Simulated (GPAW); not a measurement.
# CrBr2: which magnetic order is lowest, part 2 of 2

A self-consistent run ends on one state, which hangs on the start. Several orders of CrBr2 are started in GPAW and their energies compared.

GPAW 26.7.0; PBE with U = 3.5 eV on Cr d; plane waves with GPAW's PAW setups, scalar-relativistic.

So far. Step 2 (Order 1, typed as ferro +): After 14 cycles the largest moment stands at 3.60 μB.

### Step 3. Run 2 (antiferro q=(1/2,1/2,0) +-)

An opposed order shows whether the pairs that it reverses prefer unlike signs.

This order needs a doubled cell of 6 atoms. Its mesh is chosen so that both cells sample the same points.

order2.py

```python
import json
import numpy as np
from ase import Atoms
from ase.parallel import paropen, parprint
from gpaw import GPAW

atoms = Atoms(['Cr', 'Cr', 'Br', 'Br', 'Br', 'Br'],
    cell=[[7.489338, -3.66211, 0.0],
         [7.489338, 0.0, 0.0],
         [-0.726847, 0.0, 6.465946]],
    scaled_positions=[[0.0, 0.0, 0.0],
         [0.5, 0.0, 0.0],
         [0.0, 0.645774, 0.233228],
         [0.5, 0.645774, 0.233228],
         [0.0, 0.354226, 0.766772],
         [0.5, 0.354226, 0.766772]],
    pbc=True,
    magmoms=[3.0, -3.0, 0.0, 0.0, 0.0, 0.0])
atoms.calc = GPAW(mode={'name': 'pw', 'ecut': 550},
    xc='PBE',
    kpts={'size': (5, 10, 6), 'gamma': True},
    occupations={'name': 'fermi-dirac', 'width': 0.05},
    convergence={'density': 1e-05, 'energy': 1e-05},
    maxiter=200,
    setups={'Cr': ':d,3.5'},
    txt='order2.txt')
e = atoms.get_potential_energy(force_consistent=True)
res = {'free_energy': e, 'energy_sigma0': atoms.get_potential_energy(), 'fermi_energy': atoms.calc.get_fermi_level()}
res['moments'] = atoms.get_magnetic_moments().tolist()
res['total'] = atoms.get_magnetic_moment()
parprint('site moments (muB):', np.round(res['moments'], 3))
parprint(f"total moment: {res['total']:.3f} muB")
parprint(f'free energy: {e:.6f} eV')
atoms.calc.write('order2.gpw')
with paropen('results.json', 'w') as f:
    json.dump(res, f)
```

Run with:

```console
$ OMP_NUM_THREADS=1 mpirun -n 4 gpaw python order2.py > order2.log
```

Numbers of over 12 decimals in the logs are rounded to 6 here.

Output:

```text
UserWarning: The angles between your unit-cell vectors are 96.4, 95.8 and 26.1 degrees.  Results may be wrong!  Please Niggli-reduce your unit-cell so that the angles are closer to 90 degrees:

  from ase.build import niggli_reduce
  niggli_reduce(atoms)

UserWarning: The angles between your unit-cell vectors are 96.4, 95.8 and 26.1 degrees.  Results may be wrong!  Please Niggli-reduce your unit-cell so that the angles are closer to 90 degrees:

  from ase.build import niggli_reduce
  niggli_reduce(atoms)

UserWarning: The angles between your unit-cell vectors are 96.4, 95.8 and 26.1 degrees.  Results may be wrong!  Please Niggli-reduce your unit-cell so that the angles are closer to 90 degrees:

  from ase.build import niggli_reduce
  niggli_reduce(atoms)

UserWarning: The angles between your unit-cell vectors are 96.4, 95.8 and 26.1 degrees.  Results may be wrong!  Please Niggli-reduce your unit-cell so that the angles are closer to 90 degrees:

  from ase.build import niggli_reduce
  niggli_reduce(atoms)

site moments (muB): [ 3.595 -3.595  0.046 -0.046  0.046 -0.046]
total moment: -0.000 muB
free energy: -29.237412 eV

--- order2.txt ---
Input parameters:
  mode=PW(ecut=550),
  convergence={'density': 1e-05, 'energy': 1e-05},
  kpts=MonkhorstPack(size=(5, 10, 6), gamma=True),
  maxiter=200,
  occupations=Occupations(name='fermi-dirac', width=0.05),
  setups={'Cr': ':d,3.5'},
  xc=XC(name='PBE')

Diagonalizing LCAO Hamiltonian
Converting LCAO to pw mode

              Br
                     Br

                    Br
                            Br
        Cr
                Cr

Atoms  # Å, Bohr magnetons
|   | symbol |        x |         y |        z |    initial magnetic moments |
|---|--------|----------|-----------|----------|-----------------------------|
| 0 |     Cr | 0.000000 |  0.000000 | 0.000000 | ( 0.0000,  0.0000,  3.0000) |
| 1 |     Cr | 3.744669 | -1.831055 | 0.000000 | ( 0.0000,  0.0000, -3.0000) |
| 2 |     Br | 4.666899 |  0.000000 | 1.508040 | ( 0.0000,  0.0000,  0.0000) |
| 3 |     Br | 8.411568 | -1.831055 | 1.508040 | ( 0.0000,  0.0000,  0.0000) |
| 4 |     Br | 2.095592 |  0.000000 | 4.957906 | ( 0.0000,  0.0000,  0.0000) |
| 5 |     Br | 5.840261 | -1.831055 | 4.957906 | ( 0.0000,  0.0000,  0.0000) |

Unit cell  # Å
| periodic |         x |         y |        z |  lengths |    angles |
|----------|-----------|-----------|----------|----------|-----------|
|      yes |  7.489338 | -3.662110 | 0.000000 | 8.336740 | 96.413782 |
|      yes |  7.489338 |  0.000000 | 0.000000 | 7.489338 | 95.759511 |
|      yes | -0.726847 |  0.000000 | 6.465946 | 6.506671 | 26.057545 |

Number of symmetries: 2

BZ-sampling:
  Number of BZ points: 300
  Number of IBZ points: 152

  Monkhorst-Pack size: [5, 10, 6]
  Monkhorst-Pack shift: [0.0, 0.05, 0.083333]

Plane wave coefficients: 5226
Cutoff: 550.0 eV

Spin-components: 2 (collinear spins)
Bands:           28
Projectors:      32
Spin-degeneracy: 1
Datatype:        complex128

Parallelization:
  kpt:    4
  domain: 1
  band:   1

Density:
  Valence electrons: 40.0
  Components: 2
  Grid points: [48 42 36]
  Charge: 0.0  # |e|

Potential:
  Grid points: [48 42 36]

[... setups left out ...]
Reference energy: -340773.745816  # eV

eigensolver:
  PPCG
  Converge bands: occupied
  niter=2

density mixing:
  MSR1-Mixer
  Pratt-step length: 0.05
  Maximum mixing coefficient: 0.75
  Old densities: 10
  SVD Regularization: 0.005
  Good broyden scale: 1.0
  Trust region scale: 1.0
  Backstep threshold: 4.0
  History deletion threshold: 6.0
  Fourier metric: weight=20.0, sigma=0.015

occupation numbers:
  Fermi-Dirac:
    width: 0.0500  # eV

poisson solver:
  ecut: 4400.0  # eV

xc functional:
  name: PBE with 2 nearest neighbor stencil

convergence criteria:
- Maximum integral of absolute [dens]ity change: 1e-05 electrons / valence electron
- Maximum [total energy] change in last 3 cyles: 1e-05 eV / valence electron
- Maximum integral of absolute [eigenst]ate change: 4e-08 eV^2 / valence electron
maximum number of iterations: 200

SCF iterations
|iter     |      energy | eigst |  dens |  magmom |
|---------|-------------|-------|-------|---------|
|iter:   1|  -26.543754 | +0.05 |       |  +0.0000|
|iter:   2|  -26.078721 | -1.79 | -0.67 |  -0.0000|
|iter:   3|  -28.071607 | -1.86 | -0.73 |  +0.0000|
|iter:   4|  -29.183046 | -1.93 | -1.06 |  +0.0000|
|iter:   5|  -29.227397 | -2.90 | -1.82 |  -0.0000|
|iter:   6|  -29.234695 | -3.68 | -2.17 |  +0.0000|
|iter:   7|  -29.237280 | -3.86 | -2.41 |  +0.0000|
|iter:   8|  -29.237401 | -4.35 | -2.89 |  +0.0000|
|iter:   9|  -29.237410c| -5.62 | -3.56 |  +0.0000|
|iter:  10|  -29.237412c| -6.19 | -3.96 |  -0.0000|
|iter:  11|  -29.237412c| -6.80 | -4.24 |  +0.0000|
|iter:  12|  -29.237412c| -7.33 | -4.70 |  +0.0000|
|iter:  13|  -29.237412c| -7.59c| -5.07c|  -0.0000|

Converged in 13 steps
Energy contributions relative to reference atoms: (reference = -340773.745816)

Energy contributions:
  Kinetic:          48.158883
  Coulomb:         -48.953793
  Zero:             -0.036657
  External:          0.000000
  Xc:              -28.405845
  Entropy:          -0.000000
  Spinorbit:         0.000000
  ----------------------------
  Free energy:     -29.237412
  Extrapolated:    -29.237412

dipole moment: (-49.633017, 8.649405, -30.543420)  # |e|*Ang

Total magnetic moment: (0.000000, 0.000000, -0.000000)

Local magnetic moments
|        x |        y |         z |
|----------|----------|-----------|
| 0.000000 | 0.000000 |  3.594775 |  # Cr   0
| 0.000000 | 0.000000 | -3.594775 |  # Cr   1
| 0.000000 | 0.000000 |  0.045943 |  # Br   2
| 0.000000 | 0.000000 | -0.045943 |  # Br   3
| 0.000000 | 0.000000 |  0.045943 |  # Br   4
| 0.000000 | 0.000000 | -0.045943 |  # Br   5

Fermi level: 2.298
Eigenvalues  # (at kpt = [0.000, 0.000, 0.000])
| band index |      eig [eV] | occ [0-1] |      eig [eV] | occ [0-1] |
|------------|---------------|-----------|---------------|-----------|
|          0 |       -12.945 |     1.000 |       -12.945 |     1.000 |
|        ... |               |           |               |           |
|         12 |        -0.486 |     1.000 |        -0.486 |     1.000 |
|         13 |        -0.108 |     1.000 |        -0.108 |     1.000 |
|         14 |         0.004 |     1.000 |         0.004 |     1.000 |
|         15 |         0.493 |     1.000 |         0.493 |     1.000 |
|         16 |         0.497 |     1.000 |         0.497 |     1.000 |
|         17 |         0.577 |     1.000 |         0.577 |     1.000 |
|         18 |         0.584 |     1.000 |         0.584 |     1.000 |
|         19 |         1.073 |     1.000 |         1.073 |     1.000 |
|         20 |         4.661 |     0.000 |         4.661 |     0.000 |
|         21 |         5.357 |     0.000 |         5.357 |     0.000 |
|         22 |         5.703 |     0.000 |         5.703 |     0.000 |
|         23 |         6.828 |     0.000 |         6.828 |     0.000 |
|         24 |         6.890 |     0.000 |         6.890 |     0.000 |
|         25 |         7.265 |     0.000 |         7.265 |     0.000 |
|         26 |         7.392 |     0.000 |         7.392 |     0.000 |
|         27 |         7.526 |     0.000 |         7.526 |     0.000 |

Gap: 3.205 eV
Transition (v -> c):
  (s=1, k=3, n=19, [0.00, 0.00, 0.50]) -> (s=0, k=60, n=20, [0.20, 0.00, 0.33])
Direct/indirect transitions are different
Direct gap: 3.219 eV
Transition at: (s=1->0, k=61, n=19, [0.20, 0.00, 0.50])
```

The job ended after 5.8 min (4 MPI ranks of Arm Neoverse V2, shared host; peak memory 2.2 GiB).

The program warns that the cell vectors are strongly skewed. A reduced cell would be the safer input.

Spin moment in the augmentation sphere by atom:

```tsv
atom	spin moment in the augmentation sphere (μB)
Cr1	3.59
Cr2	-3.59
Br3	0.05
Br4	-0.05
Br5	0.05
Br6	-0.05
```

Read from the output:

```
magnetization : 0 μB
final state   : antiferromagnetic
```

It lies 3.76 meV a seeded atom under the first start, and its largest moment is 3.59 μB against 3.60 μB.

### Step 4. Run 3 (no spin polarisation)

This run holds no moments, which gives a state to set the others against.

nospin.py

```python
import json
import numpy as np
from ase import Atoms
from ase.parallel import paropen, parprint
from gpaw import GPAW

atoms = Atoms(['Cr', 'Br', 'Br'],
    cell=[[3.744669, -1.831055, 0.0],
         [3.744669, 1.831055, 0.0],
         [-0.726847, 0.0, 6.465946]],
    scaled_positions=[[0.0, 0.0, 0.0],
         [0.645774, 0.645774, 0.233228],
         [0.354226, 0.354226, 0.766772]],
    pbc=True)
atoms.calc = GPAW(mode={'name': 'pw', 'ecut': 550},
    xc='PBE',
    kpts={'size': (10, 10, 6), 'gamma': True},
    occupations={'name': 'fermi-dirac', 'width': 0.05},
    convergence={'density': 1e-05, 'energy': 1e-05},
    maxiter=200,
    setups={'Cr': ':d,3.5'},
    txt='nospin.txt')
e = atoms.get_potential_energy(force_consistent=True)
res = {'free_energy': e, 'energy_sigma0': atoms.get_potential_energy(), 'fermi_energy': atoms.calc.get_fermi_level()}
parprint(f'free energy: {e:.6f} eV')
atoms.calc.write('nospin.gpw')
with paropen('results.json', 'w') as f:
    json.dump(res, f)
```

Run with:

```console
$ OMP_NUM_THREADS=1 mpirun -n 4 gpaw python nospin.py > nospin.log
```

Output:

```text
free energy: -11.261780 eV

--- nospin.txt ---
Input parameters:
  mode=PW(ecut=550),
  convergence={'density': 1e-05, 'energy': 1e-05},
  kpts=MonkhorstPack(size=(10, 10, 6), gamma=True),
  maxiter=200,
  occupations=Occupations(name='fermi-dirac', width=0.05),
  setups={'Cr': ':d,3.5'},
  xc=XC(name='PBE')

Diagonalizing LCAO Hamiltonian
Converting LCAO to pw mode

            Br

                  Br

       Cr

[...]
|          5 |         0.490 |     2.000 |
[...]
|         12 |         5.667 |     0.000 |
|         13 |         6.131 |     0.000 |
|         14 |         6.824 |     0.000 |
|         15 |         9.597 |     0.000 |

Gap: 2.396 eV
Transition (v -> c):
  (s=0, k=140, n=9, [0.50, 0.00, 0.00]) -> (s=0, k=0, n=10, [0.00, 0.00, 0.00])
Direct/indirect transitions are different
Direct gap: 2.721 eV
Transition at: (s=0, k=140, n=9, [0.50, 0.00, 0.00])

[key lines of the parts left out:]
Free energy:     -11.261780
Converged in 33 steps
dipole moment: (-16.124374, 0.000000, -15.417297)  # |e|*Ang
Fermi level: 2.819
```

The job ended after 81 s (4 MPI ranks; peak memory 0.9 GiB).

Numbers from this step:

```
final state : non-magnetic (no spin polarisation)
```

It lies 3353 meV a seeded atom over the first start.

### Step 5. The states side by side

These are free energies at a smearing of 0.05 eV, so its entropy term is in the differences. They are divided by the number of seeded atoms, so that cells of unlike size compare. Wavevectors q in the names are fractions of the reciprocal vectors of the first run's cell.

Orders:

```tsv
start	final state	typed order kept	energy over the lowest (meV a seeded atom)	largest site moment (μB)	net moment (μB a primitive cell)	mesh matched	CPU time (s)
ferro +	ferromagnetic	yes	3.764	3.599	4	yes	312.8
antiferro q=(1/2,1/2,0) +-	antiferromagnetic	yes	0	3.595	0	yes	1395
no spin polarisation	non-magnetic	-	3357	0	0	yes	323.9
```

### Step 6. What came out

- lowest state found: antiferromagnetic (typed antiferro q=(1/2,1/2,0) +-)
- largest site moment: 3.59 μB
- next state: ferromagnetic, 3.76 meV a seeded atom higher
- run without spin seeds, over the lowest: 3357 meV a seeded atom

**Reading.** The lowest state found is antiferromagnetic, reached from the start antiferro q=(1/2,1/2,0) +-, with moments up to 3.59 μB. The two lowest states lie so close that the mesh, the functional or spin–orbit coupling could swap them. Only 3 starts are shown; other collinear patterns, canted and longer-period orders are not.

[Logs and program files are shortened in this print: banners, set-up blocks, solver, clock and traceback lines can be left out without a mark of their own.]

[Logs are printed without paths, hosts, clocks, repeated set-up lines and the standing remarks that a program may print on its own settings, such as how far it seeks lower states.]

[Hosts, paths, dates, database ids (printed as entryN), source tags and the programs' standing remarks are cut or masked in the printed files.]

[Where a cell is said to come from a database of computed structures, the database is the Materials Project.]
